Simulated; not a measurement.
## Hf_Si in SiO2 (P3_121), charge 0

Wanted: the geometry of Hf_Si at charge 0 in SiO2 (P3_121), and the states that it brings. We take a cell of 72 host atoms with 1 Si taken out and 1 Hf put in.

Main program and level: unnamed code; plane-wave PAW DFT, r2SCAN; relaxation and single points of a defect supercell.

## 1. Starting point

The cell holds 72 atoms: 23 Si, 48 O and 1 Hf. Its edges and angles: a = 9.842 Å, b = 9.842 Å, c = 10.833 Å, α = 90.0°, β = 90.0°, γ = 120.0°. It derives from SiO2 (space group P3_121). Nearest the centre at fractional (0.266, 0.266, 0.500): Hf10 at 0.00 Å, O9 at 1.61 Å, O14 at 1.61 Å, O16 at 1.62 Å, O4 at 1.62 Å, Si30 at 3.06 Å, Si38 at 3.06 Å, Si12 at 3.06 Å.

Coordinates:

```xyz
72
Lattice="9.8422 0.0000 0.0000 -4.9211 8.5236 0.0000 0.0000 0.0000 10.8331" Properties=species:S:1:pos:R:3 pbc="T T T"
Si    1.3066    2.2631    0.0000
Si   -1.1539    1.9987    3.6110
Si    2.3079    0.0000    1.8055
O     0.3072    1.7610    4.2497
O     0.7818    3.6474    0.6387
O    -1.0891    3.1152    2.4442
O     1.3715    1.1466    1.1668
O     3.2424    0.6144    2.9723
O     2.7678    2.5008    4.7778
Hf    1.3066    2.2631    5.4165
Si   -1.1539    1.9987    9.0276
Si    2.3079    0.0000    7.2220
O     0.3072    1.7610    9.6663
O     0.7818    3.6474    6.0552
O    -1.0891    3.1152    7.8608
O     1.3715    1.1466    6.5833
O     3.2424    0.6144    8.3889
O     2.7678    2.5008   10.1944
Si   -1.1539    6.5249    0.0000
Si   -3.6145    6.2605    3.6110
Si   -0.1527    4.2618    1.8055
O    -2.1533    6.0228    4.2497
O    -1.6787    7.9092    0.6387
O    -3.5496    7.3770    2.4442
O    -1.0891    5.4084    1.1668
O     0.7818    4.8762    2.9723
O     0.3072    6.7626    4.7778
Si   -1.1539    6.5249    5.4165
Si   -3.6145    6.2605    9.0276
Si   -0.1527    4.2618    7.2220
O    -2.1533    6.0228    9.6663
O    -1.6787    7.9092    6.0552
O    -3.5496    7.3770    7.8608
O    -1.0891    5.4084    6.5833
O     0.7818    4.8762    8.3889
O     0.3072    6.7626   10.1944
Si    6.2277    2.2631    0.0000
Si    3.7672    1.9987    3.6110
Si    7.2290    0.0000    1.8055
O     5.2283    1.7610    4.2497
O     5.7029    3.6474    0.6387
O     3.8320    3.1152    2.4442
O     6.2926    1.1466    1.1668
O     8.1635    0.6144    2.9723
O     7.6889    2.5008    4.7778
Si    6.2277    2.2631    5.4165
Si    3.7672    1.9987    9.0276
Si    7.2290    0.0000    7.2220
O     5.2283    1.7610    9.6663
O     5.7029    3.6474    6.0552
O     3.8320    3.1152    7.8608
O     6.2926    1.1466    6.5833
O     8.1635    0.6144    8.3889
O     7.6889    2.5008   10.1944
Si    3.7672    6.5249    0.0000
Si    1.3066    6.2605    3.6110
Si    4.7684    4.2618    1.8055
O     2.7678    6.0228    4.2497
O     3.2424    7.9092    0.6387
O     1.3715    7.3770    2.4442
O     3.8320    5.4084    1.1668
O     5.7029    4.8762    2.9723
O     5.2283    6.7626    4.7778
Si    3.7672    6.5249    5.4165
Si    1.3066    6.2605    9.0276
Si    4.7684    4.2618    7.2220
O     2.7678    6.0228    9.6663
O     3.2424    7.9092    6.0552
O     1.3715    7.3770    7.8608
O     3.8320    5.4084    6.5833
O     5.7029    4.8762    8.3889
O     5.2283    6.7626   10.1944
```

Known beforehand: the electronic dielectric constant, (2.49, 2.49, 2.52), and the static one, (4.64, 4.64, 4.86), computed on the host (DFPT, PBEsol, on the r2SCAN cell), and a cell off the functional's own equilibrium shifts the ionic part.

The cell's shortest repeat is 9.8 Å.

## 2. Relaxing the atoms, r2SCAN

Each atom starts 0.05 Å or so off its site in a random direction: a symmetric start keeps its symmetry, and would miss off-centre moves and Jahn–Teller distortions. Forces are taken at one point at (¼, ¼, ¼).

File q0.relax/input.yaml:

```yaml
crystal:
  lattice:
    - [4.92110207, 0.0, 0.0]
    - [-2.46055103, 4.2617994, 0.0]
    - [0.0, 0.0, 5.41653476]
  atoms:
    - { symbol: Si, position: [0.53102872, 0.53102872, 0.0] }
    - { symbol: Si, position: [0.0, 0.46897128, 0.66666667] }
    - { symbol: Si, position: [0.46897128, 0.0, 0.33333333] }
    - { symbol: O, position: [0.26903805, 0.413213, 0.78458424] }
    - { symbol: O, position: [0.586787, 0.85582505, 0.11791757] }
    - { symbol: O, position: [0.14417495, 0.73096195, 0.4512509] }
    - { symbol: O, position: [0.413213, 0.26903805, 0.21541576] }
    - { symbol: O, position: [0.73096195, 0.14417495, 0.5487491] }
    - { symbol: O, position: [0.85582505, 0.586787, 0.88208243] }
  supercell: [2, 2, 2]
  defects: [{ substitution: { at: 9, symbol: Hf } }]
basis:
  ecutwfc: 500
  xc_grid: 2
hamiltonian:
  xc: r2scan
  pseudopotentials: { kind: paw, paw: { folder: soft_1 } }
kpoints:
  mp_grid: { grid: [1, 1, 1], shift: [0.25, 0.25, 0.25] }
scf:
  occupations: { method: fixed }
  max_iter: 80
output:
  forces: true
  charged_corrections: { epsilon: [2.49, 2.49, 2.52], static_epsilon: [4.64, 4.64, 4.86] }
relax:
  f_tol: 0.02
  max_steps: 80
  random_displacement: { amplitude: 0.05, seed: 6090 }
checkpoint:
  write: "../q0.relax.run"
  compress: false
  write_wavefunctions: true
  write_every: 100000
```

Run with:

```
$ dft run input.yaml --threads 4 --pin off --max-ram 15073MiB --backend cpu --events-out ev --progress --plain --runs-dir out
```

Numbers of over 12 decimals in the logs are rounded to 6 here.

Log:

```text
[... repeated set-up lines and file paths are left out, and long positions are rounded to six places ...]
Engine: dft, aarch64-unknown-linux-gnu
Pseudopotentials: kind: paw
Pseudopotential: Si, paw, valence charge 4, recommended cutoff 500 eV (meta_gga), soft_1/Si.paw
Pseudopotential: O, paw, valence charge 6, recommended cutoff 500 eV (meta_gga), soft_1/O.paw
Pseudopotential: Hf, paw, valence charge 26, recommended cutoff 500 eV (meta_gga), soft_1/Hf.paw
Functional definition: r2SCAN
  parameter k0 = 0.174
  parameter k1 = 0.065
  parameter a1 = 4.9479
  exchange = r2scan_x(k0 = k0, k1 = k1, a1 = a1)
  correlation = r2scan_c
Crystal: 72 atoms, lattice volume = 908.797 Å³
Basis set: ecut = 500 eV, 23025 PW (Γ), exchange–correlation on 144×144×160 points (8 copies of the dense FFT grid, shifted against one another)
Bands: 275, of which v1, the nominal top of the filled ones, is band 203 counted from 1 (202 counted from 0)
Symmetry: 1 space group operations
k-points: 1
Non-local potential: Si, projectors of the file, l = 0: 2, l = 1: 2, l = 2: 1
Non-local potential: O, projectors of the file, l = 0: 2, l = 1: 2, l = 2: 1
Non-local potential: Hf, projectors of the file, l = 0: 3, l = 1: 2, l = 2: 2, l = 3: 3
PAW form: soft (Blöchl's): semilocal exchange-correlation on the pseudo side does not see the compensation charge
PAW frozen core: Si, regenerated for the run's functional (the file was generated under x = pbe(κ = 0.804, μ = 0.219515), c = pbe(β = 0.066725))
PAW frozen core: O, regenerated for the run's functional (the file was generated under x = pbe(κ = 0.804, μ = 0.219515), c = pbe(β = 0.066725))
PAW frozen core: Hf, regenerated for the run's functional (the file was generated under x = pbe(κ = 0.804, μ = 0.219515), c = pbe(β = 0.066725))
PAW one-centre angular grid: Si, 302 points (default); XC on 160 Gauss nodes
PAW one-centre angular grid: O, 302 points (default); XC on 160 Gauss nodes
PAW one-centre angular grid: Hf, 974 points (default); XC on 224 Gauss nodes
Initial density: superposition of atomic densities (chi_scale 0.1, normalization cell, long waves kept (reshape's long-wave potential 0.88 eV rms))
Initial wavefunctions: pseudopotential atomic-orbital guess
Functional: x = r2scan, c = r2scan; τ floored in thin density (d = 2e-4 eV/Å³)
SCF iter   1: F=—  HF=-57861.980765 eV  |F-HF|=—  |Δ(HF+E_count)|=         —  Δρ=1.44e-1  dr2=2.93e2  dr2_τ=2.41e1  ethr=3.10e-3  ⟨swp⟩=5.0  Hψ=1089  notcnv=0  defer=70
preconditioner: auto → Resta (q_TF=auto, 2.385 Å⁻¹)  ε∞=2.7  [insulator: Δε(μ)=0.025 eV  Ē_g=18.229 eV  n_scr=212 (ndim 8)  ℏωp=23.9 eV  f_vac=0.006  ε∞_Penn≈2.7]
SCF iter   2: F=—  HF=-57804.177605 eV  |F-HF|=—  |Δ(HF+E_count)|=    5.78e1  Δρ=4.96e-2  dr2=1.59e1  dr2_τ=7.29e0  ethr=3.10e-3  ⟨swp⟩=5.0  Hψ=772  notcnv=0  defer=68
SCF iter   3: F=—  HF=-57804.058589 eV  |F-HF|=—  |Δ(HF+E_count)|=   1.19e-1  Δρ=2.91e-2  dr2=4.36e0  dr2_τ=4.66e-1  ethr=3.10e-3  ⟨swp⟩=4.0  Hψ=648  notcnv=0  defer=68
SCF iter   4: F=—  HF=-57803.915008 eV  |F-HF|=—  |Δ(HF+E_count)|=   1.44e-1  Δρ=1.42e-2  dr2=1.04e0  dr2_τ=9.64e-2  ethr=1.07e-3  ⟨swp⟩=3.0  Hψ=491  notcnv=0  defer=70
SCF iter   5: F=—  HF=-57804.152074 eV  |F-HF|=—  |Δ(HF+E_count)|=   2.37e-1  Δρ=3.55e-3  dr2=9.00e-2  dr2_τ=1.76e-2  ethr=2.55e-4  ⟨swp⟩=3.0  Hψ=491  notcnv=0  defer=70
SCF iter   6: F=—  HF=-57804.144874 eV  |F-HF|=—  |Δ(HF+E_count)|=   7.20e-3  Δρ=1.42e-3  dr2=1.35e-2  dr2_τ=1.23e-3  ethr=2.22e-5  ⟨swp⟩=3.0  Hψ=414  notcnv=0  defer=70
SCF iter   7: F=—  HF=-57804.146127 eV  |F-HF|=—  |Δ(HF+E_count)|=   1.25e-3  Δρ=3.09e-4  dr2=7.11e-4  dr2_τ=6.84e-5  ethr=3.34e-6  ⟨swp⟩=2.0  Hψ=488  notcnv=0  defer=70
SCF iter   8: F=—  HF=-57804.147510 eV  |F-HF|=—  |Δ(HF+E_count)|=   1.38e-3  Δρ=1.90e-4  dr2=2.46e-4  dr2_τ=2.64e-5  ethr=1.75e-7  ⟨swp⟩=2.0  Hψ=410  notcnv=0  defer=70
SCF iter   9: F=—  HF=-57804.147505 eV  |F-HF|=—  |Δ(HF+E_count)|=   5.06e-6  Δρ=7.37e-5  dr2=3.35e-5  dr2_τ=3.74e-6  ethr=6.05e-8  ⟨swp⟩=2.0  Hψ=410  notcnv=0  defer=70
SCF iter  10: F=-57804.147500 eV  HF=-57804.147500 eV  |F-HF|=5.23e-7  |Δ(HF+E_count)|=   5.14e-6  Δρ=1.22e-5  dr2=1.13e-6  dr2_τ=1.41e-7  ethr=2.46e-9  ⟨swp⟩=5.0  Hψ=1028  notcnv=0
SCF 1 converged in 10 iterations: F = -57804.147500 eV  dr2 = 1.13e-6
  greatest PAW one-centre occupation: 0.998 electrons in one spin orbital (limit 2), on the Hf atom at site 9 (counted from 0), in its partial waves of l = 3
relax step   1: F+E_penalty+E_count = -57804.14750013 eV  Δ(F+E_penalty+E_count) = +0.000e0 eV  max|allowed force component| = 1.817e1 eV/Å  Δτ_max = 0.0000 Å  (10 SCF iters, dr2 threshold 1.00e-5 eV, accepted)
[... the SCF cycles and remarks between the steps are left out from here to the last step ...]
relax step   2: F+E_penalty+E_count = -57815.10565613 eV  Δ(F+E_penalty+E_count) = -1.096e1 eV  max|allowed force component| = 3.446e0 eV/Å  Δτ_max = 0.1972 Å  (7 SCF iters, dr2 threshold 1.00e-4 eV, accepted)
relax step   3: F+E_penalty+E_count = -57817.02620127 eV  Δ(F+E_penalty+E_count) = -1.921e0 eV  max|allowed force component| = 1.737e0 eV/Å  Δτ_max = 0.2000 Å  (7 SCF iters, dr2 threshold 1.00e-4 eV, accepted)
relax step   4: F+E_penalty+E_count = -57817.78645205 eV  Δ(F+E_penalty+E_count) = -7.603e-1 eV  max|allowed force component| = 2.549e-1 eV/Å  Δτ_max = 0.2000 Å  (6 SCF iters, dr2 threshold 1.00e-4 eV, accepted)
relax step   5: F+E_penalty+E_count = -57817.83411352 eV  Δ(F+E_penalty+E_count) = -4.766e-2 eV  max|allowed force component| = 6.428e-2 eV/Å  Δτ_max = 0.0736 Å  (7 SCF iters, dr2 threshold 4.06e-6 eV, accepted)
SCF iter   1: F=—  HF=-57817.833307 eV  |F-HF|=—  |Δ(HF+E_count)|=         —  Δρ=1.10e-3  dr2=7.65e-3  dr2_τ=5.09e-2  ethr=1.02e-5  ⟨swp⟩=6.0  Hψ=550  notcnv=0  defer=70
SCF iter   2: F=—  HF=-57817.834786 eV  |F-HF|=—  |Δ(HF+E_count)|=   1.48e-3  Δρ=4.96e-4  dr2=1.56e-3  dr2_τ=9.78e-5  ethr=1.88e-6  ⟨swp⟩=2.0  Hψ=489  notcnv=0  defer=70
SCF iter   3: F=—  HF=-57817.834551 eV  |F-HF|=—  |Δ(HF+E_count)|=   2.35e-4  Δρ=1.63e-4  dr2=1.31e-4  dr2_τ=2.22e-5  ethr=3.85e-7  ⟨swp⟩=2.0  Hψ=417  notcnv=0  defer=70
SCF iter   4: F=—  HF=-57817.834594 eV  |F-HF|=—  |Δ(HF+E_count)|=   4.28e-5  Δρ=7.73e-5  dr2=3.77e-5  dr2_τ=5.32e-6  ethr=3.23e-8  ⟨swp⟩=2.0  Hψ=417  notcnv=0  defer=70
SCF iter   5: F=—  HF=-57817.835348 eV  |F-HF|=—  |Δ(HF+E_count)|=   7.55e-4  Δρ=1.79e-5  dr2=2.41e-6  dr2_τ=3.09e-7  ethr=9.27e-9  ⟨swp⟩=2.0  Hψ=415  notcnv=0  defer=63
SCF iter   6: F=—  HF=-57817.835349 eV  |F-HF|=—  |Δ(HF+E_count)|=   3.48e-7  Δρ=7.22e-6  dr2=3.55e-7  dr2_τ=4.58e-8  ethr=5.93e-10  ⟨swp⟩=2.0  Hψ=415  notcnv=0  defer=63
SCF iter   7: F=-57817.835349 eV  HF=-57817.835349 eV  |F-HF|=4.25e-8  |Δ(HF+E_count)|=   2.03e-8  Δρ=3.37e-6  dr2=6.30e-8  dr2_τ=8.71e-9  ethr=2.46e-11  ⟨swp⟩=5.0  Hψ=943  notcnv=0
SCF 6 converged in 7 iterations: F = -57817.835349 eV  dr2 = 6.30e-8
relax step   6: F+E_penalty+E_count = -57817.83534871 eV  Δ(F+E_penalty+E_count) = -1.235e-3 eV  max|allowed force component| = 1.411e-2 eV/Å  Δτ_max = 0.0124 Å  (7 SCF iters, accepted)
NSCF: frozen V_eff on 1 k-points
the band table was solved once a step of the walk had ended and its energy, with any forces and stress, was formed, with the checks that follow a solve (1471 applications of the Hamiltonian). They found nothing against the state; [...]
iter 1 solved again at ethr=1.55e-11 eV; its pass at ethr=3.10e-3 eV (dr2=6.30e-8 eV) is discarded
SCF iter   1: F=—  HF=-57817.835349 eV  |F-HF|=—  |Δ(HF+E_count)|=         —  Δρ=3.37e-6  dr2=6.30e-8  dr2_τ=8.71e-9  ethr=1.55e-11  ⟨swp⟩=2.0  Hψ=767  notcnv=0
SCF iter   2: F=-57817.835349 eV  HF=-57817.835349 eV  |F-HF|=1.93e-8  |Δ(HF+E_count)|=   3.85e-8  Δρ=1.89e-6  dr2=2.30e-8  dr2_τ=1.60e-9  ethr=1.55e-11  ⟨swp⟩=4.0  Hψ=740  notcnv=0
SCF 7 converged in 2 iterations: F = -57817.835349 eV  dr2 = 2.30e-8
NSCF: frozen V_eff on 1 k-points
the band table was solved once a step of the walk had ended and its energy, with any forces and stress, was formed, with the checks that follow a solve (961 applications of the Hamiltonian). They found nothing against the state; [...]
SCF converged after 2 iterations
Free energy (F): -57817.835349 eV
Harris-Foulkes:  -57817.835349 eV  (|F-HF|=1.93e-8)
Internal energy: -57817.835349 eV  (E = F + TS)
E sigma→0 (E₀):  -57817.835349 eV
Fermi energy:    2.313972 eV
--- Per-component energies (eV) ---
  E_band       = -2156.249077
  E_kinetic    = 9762.056264
  E_local      = -33406.722439  (includes V_loc(G=0)·N_el)
  E_nonlocal   = 3032.016997
  E_hartree    = 13423.287466
  E_xc         = -4921.669672
  E_vxc        = -6453.284370  (∫ρ·V_xc dr)
  E_paw        = -27609.043539  (= ΣΔE_a)
  E_vpaw       = -2337.546957  (= ΣTr[D̂ρ^β])
  E_aug_tail   = 0.013654  (compensation charges beyond the density's cutoff)
  E_vtau       = 400.643847  (kinetic-family band-sum trace: ∫τ·v_τ [+ j·A + Jᵃ·Aᵃ] dr)
  E_ewald      = -18094.804498
  E_core_change = -2.969581  (= ΣΔE_core)
  E_smearing   = -0.000000  (= −TS)
  E_closure    = -0.000000  (closes the sum)
  Σ components = -57817.835349   (vs F -57817.835349, Δ=0.00e0)
--- Forces (eV/Å), atoms counted from 1 ---
  atom   1  Si     0.00254518     0.00022995     0.00148126
  atom   2  Si    -0.00271595    -0.00291722    -0.00838029
  [... 1 atom left out ...]
  atom   4  O      0.00202562    -0.00143138     0.00225093
  [... 4 atoms left out ...]
  atom   9  O      0.00374318     0.00129955    -0.00048111
  atom  10  Hf    -0.00364180    -0.01432087     0.00028719
  [... 1 atom left out ...]
  atom  12  Si     0.00250484    -0.00116483     0.00006166
  [... 1 atom left out ...]
  atom  14  O     -0.00334426     0.00231719     0.00395337
  [... 1 atom left out ...]
  atom  16  O     -0.00319247     0.00425468    -0.00245217
  [... 13 atoms left out ...]
  atom  30  Si     0.00087399     0.00560464     0.01010887
  [... 1 atom left out ...]
  atom  32  O     -0.00262454     0.00298911     0.00504425
  [... 5 atoms left out ...]
  atom  38  Si     0.00194228     0.00015296    -0.00873368
  [... 34 atoms left out ...]
  max |Σ_I F_I| component: 1.35e-3 eV/Å
--- Band table (eV) ---
  k-point 0: bands = ["-58.4778", "-26.8199", "-26.7818", "-26.7773", [... 267 left out ...] "15.0640", "15.1201", "15.1300", "15.1854"]
--- Relaxed structure (6 steps of the walk, 6 accepted, 0 SCFs on fresh bases) ---
  F+E_penalty+E_count = -57817.83534871 eV   max|allowed force component| = 1.411e-2 eV/Å
  atoms:
    - { symbol: Si, position: [0.272053, 0.272465, 0.000417] }
    - { symbol: Si, position: [-0.004323, 0.229511, 0.322878] }
    [... 1 atom left out ...]
    - { symbol: O, position: [0.134277, 0.199923, 0.366657] }
    [... 4 atoms left out ...]
    - { symbol: O, position: [0.476868, 0.308723, 0.437854] }
    - { symbol: Hf, position: [0.283117, 0.283490, 0.500431] }
    [... 1 atom left out ...]
    - { symbol: Si, position: [0.229089, -0.003980, 0.677927] }
    [... 1 atom left out ...]
    - { symbol: O, position: [0.308492, 0.477409, 0.562769] }
    [... 1 atom left out ...]
    - { symbol: O, position: [0.199472, 0.134622, 0.634210] }
    [... 13 atoms left out ...]
    - { symbol: Si, position: [0.230286, 0.521408, 0.674499] }
    [... 1 atom left out ...]
    - { symbol: O, position: [0.290802, 0.941610, 0.558498] }
    [... 5 atoms left out ...]
    - { symbol: Si, position: [0.520996, 0.230571, 0.326171] }
    [... 34 atoms left out ...]
```

Run time: 2.5 min. Hardware: 4 threads of Arm Neoverse V1, shared host; peak memory 2.2 GiB; 9.8 min of CPU time.

Relaxation path:

```
step  energy less that of the first step (eV)  largest force component (eV/Å)
   1                                   0.0000                         18.1727
   2                                 -10.9582                          3.4462
   3                                 -12.8787                          1.7371
   4                                 -13.6390                          0.2549
   5                                 -13.6866                          0.0643
   6                                 -13.6878                          0.0141
```

The atoms that moved most (Å, from the sites as typed, ahead of the random displacement, the mean shift of all atoms taken out):

```
atom      dx      dy      dz  length
 O14  -0.092   0.420   0.037   0.432
  O9   0.409   0.129  -0.039   0.431
 O40   0.247  -0.085  -0.138   0.295
 O34  -0.196   0.172   0.138   0.295
 O16  -0.068  -0.001   0.283   0.291
  O4   0.033  -0.059  -0.282   0.290
 O42   0.175  -0.114  -0.149   0.257
 O35  -0.186   0.094   0.148   0.256
```

The largest force component ends at 0.0141 eV/Å, within the tolerance of 0.02 eV/Å. The energy fell by 13.69 eV, counted from the randomly displaced start.

Neighbours of Hf10 at the end:

```
atom  distance (Å)
  O9         1.919
 O14         1.919
  O4         1.928
 O16         1.928
Si12         3.237
 Si2         3.238
Si30         3.245
Si38         3.246
```

[end of part 1 of 2]

[Logs are printed without paths, hosts, clocks, repeated set-up lines and the standing remarks that a program may print on its own settings, such as how far it seeks lower states.]

[Hosts, paths, dates, database ids (printed as entryN), source tags and the programs' standing remarks are cut or masked in the printed files.]

[A defect's name tells the site on which it was built; relaxed atoms can leave that site.]

[For some hosts the program warned that the k-mesh of the response run may be too coarse for force constants and the static dielectric constant; such warnings are not shown here.]
